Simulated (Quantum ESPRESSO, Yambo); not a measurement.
An input for Yambo 5.3.0 (Mg2Si (Fm-3m)):

```
HF_and_locXC
gw0
dyson
ppa
em1d
rim_cut
RandQpts= 1000000
RandGvec= 1 RL
EXXRLvcs= 76 Ry
VXCRLvcs= 304 Ry
Chimod= "HARTREE"
% BndsRnXp
 1 | 106 |
%
NGsBlkXp= 9 Ry
% LongDrXp
 1 | 1 | 1 |
%
% GbndRnge
 1 | 106 |
%
DysSolver= "n"
ExtendOut
PPAPntXp= 27.21138 eV
% QPkrange
 1 | 8 | 9 | 17 |
%
```

```sh
OMP_NUM_THREADS=1 mpirun -n 8 yambo -F gw2.in -J gw2,gw1_W -C gw2 > gw2.log
```

The stored states that it reads are on a 4×4×4 mesh. It takes space group Fm-3m (No. 225, cubic). Conventional cell: a = 6.350 Å, b = 6.350 Å, c = 6.350 Å, α = 90.00°, β = 90.00°, γ = 90.00°. Nearest to Mg lie 4 Si at 2.75 Å. Nearest to Si lie 8 Mg at 2.75 Å. Farther neighbours are not listed.

Q: How long will it take on 8 MPI ranks of Arm Neoverse V2, shared host, and how much memory?

It took 2.7 min; on shared hardware allow 81 s to 5.4 min. Peak host memory was 3.6 GiB.

The screening grows as filled bands × empty bands × pairs of k points, times the square of the screening basis for the matrix.

[Paths, hosts, dates, memory and timing lines, banners, echoed tables and standing remarks are left out of the program output.]

[Logs are printed without paths, hosts, clocks, repeated set-up lines and the standing remarks that a program may print on its own settings, such as how far it seeks lower states.]

[Runs of the session that timed out or met a known fault of the program may be left out.]

[Hosts, paths, dates, database ids (printed as entryN), source tags and the programs' standing remarks are cut or masked in the printed files.]

[This study's Quantum ESPRESSO runs used version 7.5.]
